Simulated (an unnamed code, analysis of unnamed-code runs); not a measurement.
# V_Li (site 2) in Li9S3N (Pm-3m), charge 0, part 2 of 2

One charge state (0) of a vacancy in Li9S3N (Pm-3m), run in a cell of 104 host atoms with 1 Li taken out.

unnamed code; plane-wave PAW DFT, PBEsol; relaxation and single points of a defect supercell.

So far: Set-up; Relaxation, PBEsol.

## (3) Levels and charges at this geometry

Level of this step: plane-wave PAW DFT, PBEsol; single point of a neutral defect supercell on the structure relaxed with PBEsol (unnamed code).

This run also reports how far each state near the gap is spread, and the spin density at the nuclei.

Contents of q0_M1.point/input.yaml:

```yaml
crystal:
  checkpoint: "../q0_M1.relax_smeared.run"
  host: checkpoint
basis:
  ecutwfc: 420
  xc_grid: 2
hamiltonian:
  xc: pbesol
kpoints:
  mp_grid: { grid: [1, 1, 1] }
magnetization:
  spin_polarized: true
  initial_magnetization: 1
  spin_locking: { lock_magnetization: hard }
scf:
  occupations: { method: fermi_dirac, width: 0.01 }
  max_iter: 100
output:
  forces: true
  eigenvalues: true
  charged_corrections:
    epsilon: 4.54
    static_epsilon: 11.18
    defect_position: [0.75, 0.75, 0.75]
  eigenstates: { localisation: true }
  populations: true
  efg: {}
  band_densities: [{ bands: [v1, v1] }, { bands: [c1, c1] }]
  write_density: true
  write_potential: true
  volumetric_format: npy
checkpoint:
  read: "../q0_M1.relax_smeared.run"
  write: "../q0_M1.point.run"
  compress: false
  write_wavefunctions: false
  write_every: 100000
```

Command:

```console
dft run input.yaml --threads 4 --pin off --max-ram 7536MiB --backend cpu --events-out ev --progress --plain --runs-dir out
```

Numbers of over 12 decimals in the logs are rounded to 6 here.

The log of the run:

```text
[...]
crystal.checkpoint: the structure is that of <dir>, a `relax` run, at its step 4: its result, under pbesol at a charge of 0 e; 103 atoms read, 0 with a starting moment; crystal.structure_sha256 for this input is
[...]
Crystal: 103 atoms, lattice volume = 1298.402 Å³
Basis set: ecut = 420 eV, 25413 PW (Γ), exchange–correlation on 150×150×150 points (8 copies of the dense FFT grid, shifted against one another)
Bands: 302, of which v1, the nominal top of the filled ones, is band 199 counted from 1 (198 counted from 0)
Symmetry: 1 space group operations
[...]
k-points: 1
[...]
Stability of the state it starts from, as read at its close in the collinear treatment: not read negative (Ritz values of 1 − χ₀K, real part plus size of imaginary part, from 1.1 to 1.4, by its mixing steps under no symmetry); [...]
Starting moments: Σ|m| = 1 μB on 103 of 103 sites; this step starts from the density that it was given
[...]
SCF iter   1: F=—  HF=-38786.716797 eV  |F-HF|=—  |Δ(HF+E_count)|=         —  Δρ=4.78e-7 (↑4.16e-7 ↓4.78e-7)  dr2=6.61e-9  dr2_m=1.93e-10  M=1.000 μB ∫|m|=1.096 μB  β_m=0.30  ethr=5.26e-12  ⟨swp⟩=4.0  Hψ=1406  notcnv=0
[...]
SCF iter   2: F=-38786.716797 eV  HF=-38786.716797 eV  |F-HF|=2.39e-9  |Δ(HF+E_count)|=   1.98e-9  Δρ=3.71e-7 (↑3.14e-7 ↓3.71e-7)  dr2=4.06e-9  dr2_m=1.45e-10  M=1.000 μB ∫|m|=1.096 μB  ethr=1.66e-12  ⟨swp⟩=5.0  Hψ=1906  notcnv=0
SCF 1 converged in 2 iterations: F = -38786.716797 eV  dr2 = 4.06e-9
[...]
SCF converged after 2 iterations
[...]
Magnetization: 1.0000 μB (199.0000 up, 198.0000 down)
Absolute magnetization: 1.0962 μB (∫|ρ↑−ρ↓|, with the PAW one-centre terms)
[...]
Per-site moments (μB) at R_I (Å): [(0.000423879, 0.848535), (0.000422182, 0.848466), (0.000420015, 0.848549), [... 100 left out ...]
Free energy (F): -38786.716797 eV
[...]
Internal energy: -38786.697702 eV  (E = F + TS)
E sigma→0 (E₀):  -38786.707249 eV
Entropy (-TS):   -0.019096 eV (-0.185 meV/atom)
Fermi energy:    3.614871 (↑ 4.776275, ↓ 3.614871) eV
[...]
--- Forces (eV/Å), atoms counted from 1 ---
  atom   1  Li    -0.00070446     0.00002060    -0.00001489
  atom   2  Li     0.00046854     0.00031897     0.00041694
  [... 47 atoms left out ...]
  atom  50  S      0.00142807     0.00004979     0.00022685
  [... 41 atoms left out ...]
  atom  92  Li    -0.00066284     0.00048439    -0.00077284
  atom  93  Li     0.00105356     0.00101940     0.00091878
  atom  94  Li    -0.00085435    -0.00053080    -0.00058346
  atom  95  Li     0.00069779    -0.00080015     0.00054033
  atom  96  Li    -0.00106471     0.00085392     0.00076666
  atom  97  Li    -0.00179489    -0.00154350     0.00135671
  atom  98  Li     0.00071534    -0.00082336    -0.00061175
  atom  99  Li     0.00093548     0.00076255    -0.00078070
  atom 100  S      0.00000761     0.00004755    -0.00108182
  [... 3 atoms left out ...]
  max |Σ_I F_I| component: 6.03e-6 eV/Å
--- PAW observables at the nuclei: V_zz in 10²¹ V/m², potentials from the cell's mean, atoms counted from 1 ---
  [... 98 lines on atoms farther from the defect left out ...]
  atom  50  S  V_zz =    +0.300326   η = 0.0032   by run symmetry: allowed
            electrostatic potential = -1630.144716 V   contact ρ = 19695.731359 e/Å³   contact ρ_s (e/Å³): all electrons +0.002360, valence +0.006034
  [... 82 lines on atoms farther from the defect left out ...]
  atom  92  Li V_zz =    -0.182169   η = 0.0008   by run symmetry: allowed
[...]
atom  93  Li V_zz =    -0.182476   η = 0.0002   by run symmetry: allowed
[...]
atom  94  Li V_zz =    -0.182306   η = 0.0003   by run symmetry: allowed
[...]
atom  95  Li V_zz =    -0.182171   η = 0.0009   by run symmetry: allowed
[...]
atom  96  Li V_zz =    -0.182331   η = 0.0006   by run symmetry: allowed
[...]
atom  97  Li V_zz =    -0.182987   η = 0.0005   by run symmetry: allowed
[...]
atom  98  Li V_zz =    -0.182273   η = 0.0006   by run symmetry: allowed
[...]
atom  99  Li V_zz =    -0.182386   η = 0.0006   by run symmetry: allowed
[...]
atom 100  S  V_zz =    +0.298162   η = 0.0066   by run symmetry: allowed
[...]
--- Band table (eV) ---
[...]
--- Löwdin populations: 103 sites ---
  site symbol       q [e]    m [muB]
     0     Li      2.3579    -0.0008
     1     Li      2.3579    -0.0008
  [... 47 atoms left out ...]
    49      S      7.1040     0.0119
  [... 41 atoms left out ...]
    91     Li      2.3537    -0.0007
    92     Li      2.3537    -0.0007
    93     Li      2.3537    -0.0007
    94     Li      2.3537    -0.0007
    95     Li      2.3537    -0.0007
    96     Li      2.3537    -0.0007
    97     Li      2.3537    -0.0007
    98     Li      2.3537    -0.0007
    99      S      7.1040     0.0120
  [... 3 atoms left out ...]
  spilling = 0.015524 (of n_electrons = 397.000000)
--- Band densities, each state counted as filled ---
  window                                       electrons  max residual (eV)  cut levels
  bands: [v1, v1]                    1.000000 + 1.000000             6.9e-9           2
  bands: [c1, c1]                    1.000000 + 1.000000             3.7e-6           2
```

Wall time 23 s (4 threads of Arm Neoverse V2, shared host); peak memory 2.3 GiB.

From eigenstates.tsv, first k-point; energies on the run's zero. The participation number counts the atoms that a state is spread over, of 103; bands count from 0.

```csv
spin,band,energy (eV),occupation,participation,largest share on,share
down,193,3.482,1.00,19.8,N91,0.08
down,194,3.482,1.00,19.8,N103,0.08
down,195,3.482,1.00,19.8,N39,0.08
down,196,3.608,0.67,26.2,N13,0.07
down,197,3.608,0.67,26.2,N78,0.07
down,198,3.608,0.67,26.2,N91,0.07
down,199,6.009,0.00,87.7,Li1,0.01
down,200,6.009,0.00,87.7,Li1,0.01
down,201,6.605,0.00,71.7,Li7,0.03
down,202,7.308,0.00,92.8,Li7,0.02
down,203,7.561,0.00,90.8,Li85,0.02
up,193,3.399,1.00,19.6,N39,0.09
up,194,3.399,1.00,19.6,N13,0.09
up,195,3.399,1.00,19.6,N91,0.09
up,196,3.536,1.00,27.0,N26,0.07
up,197,3.536,1.00,27.0,N39,0.07
up,198,3.536,1.00,27.0,N13,0.07
up,199,6.012,0.00,87.7,Li1,0.01
up,200,6.013,0.00,87.7,Li1,0.01
up,201,6.601,0.00,72.0,Li7,0.03
up,202,7.306,0.00,92.6,Li7,0.02
up,203,7.559,0.00,90.7,Li85,0.02
```

Löwdin populations of the atoms near the centre, and their excess over far atoms of the same element, which can also hold differences between inequivalent host sites (the log counts sites from 0):

```csv
atom,distance from the centre (Å),electrons,excess
Li97,2.53,2.354,-0.008
Li95,2.53,2.354,-0.008
Li96,2.53,2.354,-0.008
Li93,2.54,2.354,-0.008
Li94,2.54,2.354,-0.008
Li98,2.54,2.354,-0.008
Li92,2.54,2.354,-0.008
Li99,2.54,2.354,-0.008
```

The largest moments in the atoms' spheres: N13 0.07, N91 0.07, N78 0.07, N52 0.07, N65 0.07, N39 0.07 μB.

Contact couplings A = (2/3) μ0 ge μB gN μN ρs / (2S h), for each element's most abundant magnetic isotope:

```csv
atom,isotope,distance from the centre (Å),contact spin density (e/Å³),A (MHz)
N13,14N,4.72,0.0266,1.3
N52,14N,4.72,0.0266,1.3
N78,14N,4.72,0.0266,1.3
N91,14N,4.72,0.0266,1.3
N39,14N,4.72,0.0265,1.3
N65,14N,4.72,0.0265,1.3
N103,14N,4.72,0.0265,1.3
N26,14N,4.71,0.0265,1.3
Li20,7Li,7.71,-9.5e-4,-0.2
Li33,7Li,7.71,-9.5e-4,-0.2
```

Spin density in the ac plane at fractional y = 0.750, through the centre, with atoms of Li and S within 0.45 Å of it.

Ten even steps from '_' (-0.17 × 1e-3 e/Å³) to '@' (2.40 × 1e-3 e/Å³), each cell a mean:
```
________::++@@%%##@@++::______________..--**%%##%%**--..______
________..::++####++::..________________..--++++++--..________
....________..::::..________......________..........________..
==--::..________________..::--==--::..__________________..::--
%%%%**--..____________..::**%%%%%%++::..______________..::++%%
::##@@++::..________....==@@##::**##--..______________..--####
++%%%%==..____________..==%%@@**####--..______________..--**%%
##**==::________________..==**##**==..__________________..--**
::::..________....________..::::::..__________..__________..::
__________..--====--..____________________..::--::....________
________..==##@@@@##==..________________::==######++::..______
________::**@@====@@**::______________..--####--##%%--..______
________::++@@##**@@++::______________..--%%%%==%%%%--..______
________..--**%%%%**--..________________::++%%@@%%++::________
....______..::::--::..______......________..------..________..
==--::..______....________::--====::..______......______..::==
%%%%++::..____________..::++%%%%%%##--..______________..--**%%
::%%%%==..____________..--%%%%::**@@++::______________::++@@**
**@@##--..____________..--##@@**%%@@==..______________..==%%%%
##**--..________________..--**####==::__________________::==**
::::..______........______..::::::..______....::....______..::
__________..--++++--..__________________..--++**++--..________
________..==##@@@@%%==..______________..--**@@@@@@##--..______
________::**%%==--@@**::______________..==%%##..**%%==..______
```
Columns run along a (10.9 Å), rows up along c (10.9 Å). Atoms in or near the plane, at fractional coordinates: Li at (0.25, 0.25), S at (0.25, 0.00), S at (0.00, 0.25), Li at (0.25, 0.75), S at (0.25, 0.50), S at (0.01, 0.75), Li at (0.75, 0.25), S at (0.75, 0.01), S at (0.50, 0.25), S at (0.75, 0.49), S at (0.49, 0.75).

Electrostatic potential energy in the ac plane at fractional y = 0.750, through the centre, with atoms of Li and S within 0.45 Å of it. With pseudopotentials it is smooth inside the atoms' cores, unlike the true potential.

Ten even steps from '0' (-32 eV) to '9' (8 eV), each cell a mean:
```
9999971001799999999985000489999
9999997547999999999998756899999
9999999999999999999999999999999
8899999889999988899999999999998
1269997557899621269999999999962
1028984004898301028999999999830
0038985225898400048999999999840
4589998778999854589999999999985
9999999999999999999999999999999
9999999889999999999999989999999
9999984114899999999997323799999
9999960010699999999983010389999
9999971001699999999983010389999
9999986446899999999997424799999
9999999999999999999999989999999
7899999889999988899999989999998
1379987557899731158998656899851
1048984004898401017997202699720
0058985225899500028997323799830
4689998778999864579999878899975
9999999999999999999999999999999
9999998778999999999999767899999
9999984114899999999996101599999
9999960110699999999983020289999
```
Columns run along a (10.9 Å; values clipped at the 3rd and 97th percentile), rows up along c (10.9 Å). Atoms in or near the plane, at fractional coordinates: Li at (0.25, 0.25), S at (0.25, 0.00), S at (0.00, 0.25), Li at (0.25, 0.75), S at (0.25, 0.50), S at (0.01, 0.75), Li at (0.75, 0.25), S at (0.75, 0.01), S at (0.50, 0.25), S at (0.75, 0.49), S at (0.49, 0.75).

Valence density in the ac plane at fractional y = 0.750, through the centre, with atoms of Li and S within 0.45 Å of it. It is the smooth field of the valence electrons, not physical close to the nuclei.

Ten steps, logarithmic in the rise over the least value, from '_' (0.0 e/Å³) to '@' (6.3 e/Å³), each cell a mean:
```
______..--++**++++**++--..__________..::==++**++**++==::..____
______..::--++++++++--::..__________....::==++++++==::....____
::::......::--------::......::::::........::::--::::........::
====--::................::--======--::....__......____..::--==
****++--::..::++++::..::--++******++--::..____________::--++**
==++**==::..++@@@@++::::==**++==++**==::..__________..::==++++
++**++==::..==%%%%==..::==++**++**++==::..__________..::==++**
++++==--::............::--==++++++==--..______________..--==++
----::::....::::::::....::::------::......................::--
..........::--====--::::................::----==----::........
______..::==++****++==::..__________..::--==++**++++--::..____
______..--++**++==**++--..__________..::==++**==++++==::..____
______..--++**++++**++--..__________..::==++**++++++==::..____
______..::--++++++++==::..__________..::--==++**++==--::..____
::::......::--------::......::::::......::----==----::......::
====--::................::--======--::......::::::......::--==
**++++--::..::====::..::--==++****++==::....--++--....::==++**
==**++==::..++@@@@++..::==++**==++**==--..::%%@@%%--..--==**++
++**++==::..==%%%%==..::--++**++++**==::....**%%##::..::==++**
++++==--......::::......::==++++++==--::....::::::....::--==++
----::......::::::::......::------::::....::::--::::....::::--
........::--========--::................::--==++====::........
______..::==++****++==--..__________..::--++******++==::..____
______..--++**====**++--..__________..::==++++--++**==::..____
```
Columns run along a (10.9 Å), rows up along c (10.9 Å). Atoms in or near the plane, at fractional coordinates: Li at (0.25, 0.25), S at (0.25, 0.00), S at (0.00, 0.25), Li at (0.25, 0.75), S at (0.25, 0.50), S at (0.01, 0.75), Li at (0.75, 0.25), S at (0.75, 0.01), S at (0.50, 0.25), S at (0.75, 0.49), S at (0.49, 0.75).

From the caveats of place-levels on the PBEsol run of this state at the zone centre alone, each cut to its opening words:

- charge 0 (1 μB): its only k-point is the zone centre, where a defect's energies can be off by tenths of an eV or more

## (4) What came out

| Quantity | Value |
| --- | --- |
| charge | 0 |
| total moment | 1.00 μB, locked in the input |
| energy gained in the first finished relaxation of this state as set up | 1.08 eV, from the randomly displaced start |
| largest displacement from the ideal sites | 0.14 Å |
| atoms nearest to the centre | Li 2.53, Li 2.53, Li 2.53, Li 2.54, Li 2.54, Li 2.54, Li 2.54, Li 2.54 Å |
| states at the filling edge | filled in part |
| largest moment in an atom's sphere | 0.07 μB on N13; 7 others come within a tenth of that |

**Reading.** At charge 0 the cell relaxes by 1.08 eV from its start (a figure that depends in part on that start) in its first finished relaxation; after the last one (PBEsol) atoms stand up to 0.14 Å from the ideal sites. place-levels (PBEsol) holds charge 0 at 1 μB, and puts (0/−1) at 0.16 eV above the valence top, with a gap of 2.37 eV. The energy fell by 1.082 eV from the randomly displaced start; against the sites as typed, Li92 ends farthest off, by 0.14 Å, once the mean shift is taken out. Under PBEsol at the zone centre alone, some levels at the filling edge are filled in part, under a smearing of 0.01 eV. Under PBEsol the spin or a carrier reads as spread out; as far as it is, those hyperfine couplings shrink as the cell grows and aren't those of a centre alone. Keep in mind: sampling at the zone centre alone can move energies of charged and open-shell states by tenths of an eV or more in cells of this size; PBEsol makes the gap too small and tends to spread out bound carriers.

[Logs are printed without paths, hosts, clocks, repeated set-up lines and the standing remarks that a program may print on its own settings, such as how far it seeks lower states.]

[Hosts, paths, dates, database ids (printed as entryN), source tags and the programs' standing remarks are cut or masked in the printed files.]

[A defect's name tells the site on which it was built; relaxed atoms can leave that site.]

[For some hosts the program warned that the k-mesh of the response run may be too coarse for force constants and the static dielectric constant; such warnings are not shown here.]
